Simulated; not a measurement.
# Polarisability and absorbance of two-dimensional Li2ZrN2 (model structure), part 2 of 3

A sheet has no bulk dielectric constant, so the results for Li2ZrN2 (model structure) are given per area. The structure is a model built here, which may or may not match a known phase.

DFT, PBE, plane-wave PAW, default files, scalar-relativistic, independent-particle optical response without local fields.

So far: Set-up; Relaxation.

## (3) Ground state and bands

First the ground state: is it a metal or has it a gap?

This step: DFT, PBE, plane-wave PAW, default files, scalar-relativistic, ground state.

The cell differs from the one that the last finished run ended in (c 33.125 → 19.180 Å).

Input file input.yaml:

```yaml
crystal:
  lattice:
    - [5.6204857503, 9.4e-09, 0.0]
    - [-2.8102428778, 1.6224944758, 0.0]
    - [0.0, 0.0, 19.18]
  atoms:
    - { symbol: Zr, position: [0.0, 0.0, 0.5] }
    - { symbol: "N", position: [0.6666666667, 0.0, 0.5641271231] }
    - { symbol: "N", position: [0.3333333333, 0.0, 0.4358728769] }
    - { symbol: Li, position: [0.3333333333, 0.0, 0.6090903812] }
    - { symbol: Li, position: [0.6666666667, 0.0, 0.3909096188] }
kpoints:
  mp_grid: { grid: [16, 16, 1] }
  band_path:
    path:
      - [0.0, 0.0, 0.0]
      - [-0.5, 0.0, 0.0]
      - [0.0, -0.33333333, 0.0]
      - [0.0, 0.0, 0.0]
    npoints: 20
scf:
  occupations: { method: fermi_dirac, width: 0.05 }
  n_extra_bands: 9
hamiltonian:
  xc: pbe
  pseudopotentials: { kind: paw }
output:
  forces: true
  stress: true
  populations: true
  write_bands: true
  write_density: true
  write_potential: true
  elf: true
  volumetric_format: npy
```

The run is started by

```bash
$ dft run input.yaml --threads 4 --pin off --max-ram 8192MiB --backend cpu --events-out ev --progress --plain --runs-dir out
```

Numbers of over 12 decimals in the logs are rounded to 6 here.

Output:

```text
Warning: the atoms were moved onto the symmetric positions of the space group found under crystal.symmetry.tolerance 1.0e-5 (fractional; no operation is sought that the atoms, as they stand in a round, miss by more than twice it, and no atom is moved by as much as it), and the run uses the moved positions. Before a round's move an operation carried an atom to 3.24e-10 Å from where it should land, the largest such dis [...]
[...]
Crystal: 5 atoms, lattice volume = 174.906 Å³
Basis set: ecut = 420 eV, 3473 PW (Γ), exchange–correlation on 80×48×270 points (8 copies of the dense FFT grid, shifted against one another)
Bands: 23, of which v1, the nominal top of the filled ones, is band 14 counted from 1 (13 counted from 0)
Symmetry: 12 space group operations
[...]
k-points: 30 of 256
[...]
SCF iter   1: F=—  HF=-5366.410068 eV  |F-HF|=—  |Δ(HF+E_count)|=         —  Δρ=1.36e-3  dr2=4.71e-3  ethr=1.77e-3  ⟨swp⟩=6.2  Hψ=3528  notcnv=0  defer=10
[...]
SCF iter   7: F=-5366.413068 eV  HF=-5366.413068 eV  |F-HF|=1.15e-7  |Δ(HF+E_count)|=   2.78e-6  Δρ=4.66e-6  dr2=2.07e-8  ethr=3.57e-10  ⟨swp⟩=17.7  Hψ=5468  notcnv=0
SCF 1 converged in 7 iterations: F = -5366.413068 eV  dr2 = 2.07e-8
[...]
NSCF: frozen V_eff on 61 k-points
SCF converged after 7 iterations
Free energy (F): -5366.413068 eV
[...]
Internal energy: -5366.413066 eV  (E = F + TS)
E sigma→0 (E₀):  -5366.413067 eV
Entropy (-TS):   -0.000002 eV (-0.000 meV/atom)
Fermi energy:    1.637612 eV
[...]
--- Forces (eV/Å), atoms counted from 1 ---
  atom   1  Zr     0.00000000     0.00000000     0.00000000
  atom   2  N      0.00000000     0.00000000     0.00050625
  atom   3  N     -0.00000000     0.00000000    -0.00050625
  atom   4  Li    -0.00000000     0.00000000    -0.00003240
  atom   5  Li     0.00000000     0.00000000     0.00003240
  max |Σ_I F_I| component: 4.63e-18 eV/Å
--- Stress (GPa, compression-positive) ---
        0.002284       0.000000      -0.000000
        0.000000       0.002284      -0.000000
       -0.000000      -0.000000      -0.000307
  P = ⅓ Tr σ = 0.0014 GPa (0.014 kbar)
--- Band table (eV; the first three rows and the last of 30) ---
  k-point 0: bands = [... 10 lower, -1.4386, -0.2405, 1.1750, 1.1750, 2.0935, 2.5976, 3.5492, 4.2257, ... 5 higher]
  k-point 1: bands = [... 10 lower, -1.3449, 0.1104, 0.5226, 0.8497, 2.3171, 2.7426, 3.7700, 4.1771, ... 5 higher]
  k-point 2: bands = [... 10 lower, -1.2816, -0.4895, 0.0516, 0.5921, 2.9733, 3.0884, 4.3851, 4.4130, ... 5 higher]
  k-point 29: bands = [... 10 lower, -1.3441, -1.1690, 0.3234, 0.5190, 3.0912, 3.9114, 4.2192, 5.3880, ... 5 higher]
--- Löwdin populations: 5 sites ---
  site symbol       q [e]
     0     Zr     11.0851
     1      N      6.0623
     2      N      6.0623
     3     Li      2.2705
     4     Li      2.2705
  spilling = 0.008908 (of n_electrons = 28.000000)
```

It took 2.8 s on 4 threads of Intel Xeon Platinum 8375C at 2.90GHz (Ice Lake), shared host; peak memory 0.79 GiB; 10 s of CPU time.

Reading the cycles: dr2 is the Hartree energy of the density residual (eV), the measure of convergence; HF is the Harris–Foulkes estimate of the energy, which meets the free energy F at convergence.

Read-outs, printed or worked out from the files:

- free energy: -5366.4131 eV
- Fermi energy: 1.638 eV
- gap by band count: 0.9184 eV
- electrons: 28
- symmetry operations: 12
- gap on the path: 0.9184 eV
- least direct gap on the path: 0.9184 eV

There is a gap, 0.92 eV on the path, so no carriers' term is needed.

Electronic bands along the path, in eV, zero at the Fermi level; v1 is the highest filled band, c1 the lowest empty one:

```
  point     v4     v3     v2     v1    c1    c2    c3    c4
      Γ  -3.08  -1.88  -0.46  -0.46  0.46  0.96  1.91  2.59
halfway  -2.81  -2.79  -1.26  -1.06  1.42  1.63  2.35  3.09
      M  -2.97  -2.91  -1.31  -1.22  1.35  4.22  4.74  4.90
halfway  -2.88  -2.58  -2.15  -1.48  2.20  4.18  4.40  5.06
      K  -3.56  -2.27  -2.27  -2.04  3.15  3.89  3.89  5.77
halfway  -3.17  -2.36  -2.10  -0.98  1.79  2.00  2.97  3.08
      Γ  -3.08  -1.88  -0.46  -0.46  0.46  0.96  1.91  2.59
```

Electrostatic potential energy in the ca plane at fractional y = 0.000, with atoms of Zr and N and Li within 0.2 Å of it. With pseudopotentials it is smooth inside the atoms' cores, unlike the true potential.

Ten even steps from '0' (-41 eV) to '9' (5 eV), each cell a mean:
```
99999999999999999999972000279999999999999999
99999999999999999999985102589999999999999999
99999999999999999888998767889999999999999999
99999999999999998645899998623799999999999999
99999999999999998412699998200499999999999999
99999999999999998524799999400699999999999999
99999999999999999877999999866999999999999999
99999999999999999999889999999889999999999999
99999999999999999997226999998546899999999999
99999999999999999994002899996214899999999999
99999999999999999995004999997325899999999999
99999999999999999999658888898778999999999999
99999999999999999999987434789999999999999999
99999999999999999999973000379999999999999999
99999999999999999999971000179999999999999999
```
Atoms in or near the plane, at fractional coordinates: Zr at (0.50, 0.00), N at (0.56, 0.67), N at (0.44, 0.33), Li at (0.61, 0.33), Li at (0.39, 0.67).

ELF in the ca plane at fractional y = 0.000, with atoms of Zr and N and Li within 0.2 Å of it. It is the smooth field of the valence electrons, not physical close to the nuclei.

Ten even steps from '0' (0.00 × 1e-1) to '9' (9.89 × 1e-1), each cell a mean:
```
00000000000000000000017747610110000000000000
00000000000000000001103776324432100000000000
00000000000000000000010122477764321000000000
00000000000000000352000125777876432100000000
00000000000000000897101147723776532100000000
00000000000000000685011137745876432100000000
00000000000000000011343125788764321000000000
00000000000000112246776312565310000000000000
00000000000001234678777621221242000000000000
00000000000001235677327741101898000000000000
00000000000001235677547631100686000000000000
00000000000000124567876310010010000000000000
00000000000000012346642454101000000000000000
00000000000000001122115777510100000000000000
00000000000000000000017515710000000000000000
```
Atoms in or near the plane, at fractional coordinates: Zr at (0.50, 0.00), N at (0.56, 0.67), N at (0.44, 0.33), Li at (0.61, 0.33), Li at (0.39, 0.67).

## (4) Spectrum

With the density converged, the vertical transitions are summed over the zone.

This step: DFT, PBE, plane-wave PAW, default files, scalar-relativistic, independent-particle optical response without local fields.

input.yaml, the sections that differ from step 3:

```yaml
kpoints:
  mp_grid: { grid: [16, 16, 1] }
scf:
  occupations: { method: fixed }
output:
  optics:
    e_range: [0, 10]
    de: 0.05
    sigma: 0.1
    nscf_kmesh: { grid: [24, 24, 1] }
    bands: { spectra_wanted_up_to: 10 }
# crystal, hamiltonian: as in step 3
```

Output:

```text
[...]
Crystal: 5 atoms, lattice volume = 174.906 Å³
Basis set: ecut = 420 eV, 3473 PW (Γ)
Bands: 19, of which v1, the nominal top of the filled ones, is band 14 counted from 1 (13 counted from 0)
Symmetry: 12 space group operations
[...]
k-points: 30 of 256
[...]
SCF iter   1: F=—  HF=-5366.409979 eV  |F-HF|=—  |Δ(HF+E_count)|=         —  Δρ=1.40e-3  dr2=4.94e-3  ethr=1.77e-3  ⟨swp⟩=4.6  Hψ=2381  notcnv=0  defer=78
[...]
SCF iter  10: F=-5366.413102 eV  HF=-5366.413102 eV  |F-HF|=1.09e-11  |Δ(HF+E_count)|=    0.00e0  Δρ=1.06e-8  dr2=3.46e-13  ethr=1.00e-12  ⟨swp⟩=11.6  Hψ=2339  notcnv=0
SCF 1 converged in 10 iterations: F = -5366.413102 eV  dr2 = 3.46e-13
[...]
output.optics: what the bands over the 41 summed would add to eps1, eps2 and the energy-loss function is held between a lower and an upper bound (13 Lanczos steps). eps1, eps2 and their loss function (loss_summed_bands) are given on every row as the summed bands alone make them. Along an axis, on a row where the two bounds hold the loss function to about 1 % of the greater of itself and 0.5 % of |1/eps|, its cell (loss_completed) is given, with the completed eps1 and eps2 that it is formed of (a cell that is left empty reads nan in the table and null in the record). The two bounds hold it so along every axis on all 201 rows up to 10.000 eV. [rest of the remark cut]
SCF converged after 10 iterations
Free energy (F): -5366.413102 eV
[...]
Internal energy: -5366.413102 eV  (E = F + TS)
E sigma→0 (E₀):  -5366.413102 eV
Fermi energy:    1.174695 eV
[...]
--- Band table (eV; the first three rows and the last of 30) ---
  k-point 0: bands = [... 10 lower, -1.4389, -0.2409, 1.1747, 1.1747, 2.0919, 2.5957, 3.5508, 4.2254, ... 1 higher]
  k-point 1: bands = [... 10 lower, -1.3452, 0.1100, 0.5223, 0.8494, 2.3156, 2.7408, 3.7716, 4.1772, ... 1 higher]
  k-point 2: bands = [... 10 lower, -1.2820, -0.4898, 0.0513, 0.5917, 2.9718, 3.0869, 4.3846, 4.4145, ... 1 higher]
  k-point 29: bands = [... 10 lower, -1.3444, -1.1694, 0.3231, 0.5186, 3.0907, 3.9099, 4.2178, 5.3896, ... 1 higher]
```

Wall time 19 s (4 threads); peak memory 1.3 GiB.

This step gave:

```
static polarisability along x                         : 3.827 Å
onset (0.5 % absorbance, or the direct gap if higher) : 2.285 eV
strongest absorbance peak                             : 7.690 eV
peak absorbance                                       : 22.28 %
least direct gap on the mesh                          : 0.9173 eV
bands summed                                          : 41
spectra valid up to                                   : 14.44 eV
program's estimate of the k-sum error in Im epsilon   : 0.08 %
electrons in the f-sum                                : 16.26
```

The absorbance of the free sheet, E ∥ x or y has structure finer than the step of the table below, so its rows give means over 0.25 eV, whole bins alone (the curve runs from 0 to 10 eV). Peaks (eV: height): 2.750: 15.7, 7.700: 22.3, 8.650: 17.8, 9.500: 12.9.

Table of absorbance of the free sheet, E ∥ x or y by photon energy; means over each step:

photon energy (eV), absorbance of the free sheet, E ∥ x or y (%) and a bar:
```
     0.50        0.0 
     0.75        0.0 
     1.00        0.0 
     1.25        0.0 
     1.50        0.0 
     1.75        0.1 
     2.00        0.2 
     2.25        0.6 #
     2.50        7.0 ##########
     2.75       14.1 ####################
     3.00        9.7 #############
     3.25        9.9 ##############
     3.50        9.2 #############
     3.75        7.2 ##########
     4.00        6.3 #########
     4.25        5.7 ########
     4.50        5.3 #######
     4.75        5.8 ########
     5.00        6.2 #########
     5.25        8.2 ###########
     5.50        7.8 ###########
     5.75        7.3 ##########
     6.00        8.7 ############
     6.25        9.0 ############
     6.50        7.6 ###########
     6.75        7.4 ##########
     7.00       10.6 ###############
     7.25       14.5 ####################
     7.50       17.8 #########################
     7.75       21.7 ##############################
     8.00       18.2 #########################
     8.25       13.6 ###################
     8.50       15.6 ######################
     8.75       15.9 ######################
     9.00       11.1 ###############
     9.25       10.0 ##############
     9.50       12.1 #################
     9.75        8.5 ############
```

Im polarisability per area, E ∥ x or y against photon energy; read off at these points:

photon energy (eV), Im polarisability per area, E ∥ x or y (Å) and a bar:
```
    0.750        0.0 
    1.000        0.1 
    1.250        0.0 
    1.500        0.0 
    1.750        0.1 
    2.000        0.1 
    2.250        0.3 #
    2.500        4.8 #############
    2.750       10.7 ##############################
    3.000        5.1 ##############
    3.250        5.3 ###############
    3.500        4.6 #############
    3.750        3.2 #########
    4.000        2.6 #######
    4.250        2.2 ######
    4.500        1.9 #####
    4.750        2.1 ######
    5.000        2.0 ######
    5.250        2.8 ########
    5.300        2.9 ########
    5.500        2.4 #######
    5.750        2.1 ######
    6.000        2.6 #######
    6.250        2.6 #######
    6.500        1.9 #####
    6.750        1.9 #####
    7.000        2.6 #######
    7.250        3.7 ##########
    7.500        4.5 #############
    7.700        6.0 #################
    7.750        5.8 ################
    8.000        4.5 #############
    8.250        2.9 ########
    8.500        3.4 ##########
    8.650        4.0 ###########
    8.750        3.6 ##########
    9.000        2.2 ######
    9.250        1.8 #####
    9.500        2.5 #######
    9.750        1.5 ####
   10.000        1.1 ###
```

The Re polarisability per area, E ∥ x or y by photon energy:

```
photon energy (eV)  Re polarisability per area, E ∥ x or y (Å)
               0.0                                        3.83
               0.5                                        3.90
               1.0                                        4.14
               1.5                                        4.62
               2.0                                        5.78
               2.5                                        10.7
               3.0                                        1.71
               3.5                                       0.155
               4.0                                       0.575
               4.5                                        1.01
               5.0                                        1.53
               5.5                                       0.926
               6.0                                        1.29
               6.5                                        1.11
               7.0                                        2.99
               7.5                                        2.40
               8.0                                       -1.90
               8.5                                      -0.725
               9.0                                       -1.99
               9.5                                       -1.69
              10.0                                       -1.57
```

[end of part 2 of 3]

[Logs are printed without paths, hosts, clocks, repeated set-up lines and the standing remarks that a program may print on its own settings, such as how far it seeks lower states.]

[Hosts, paths, dates, database ids (printed as entryN), source tags and the programs' standing remarks are cut or masked in the printed files.]
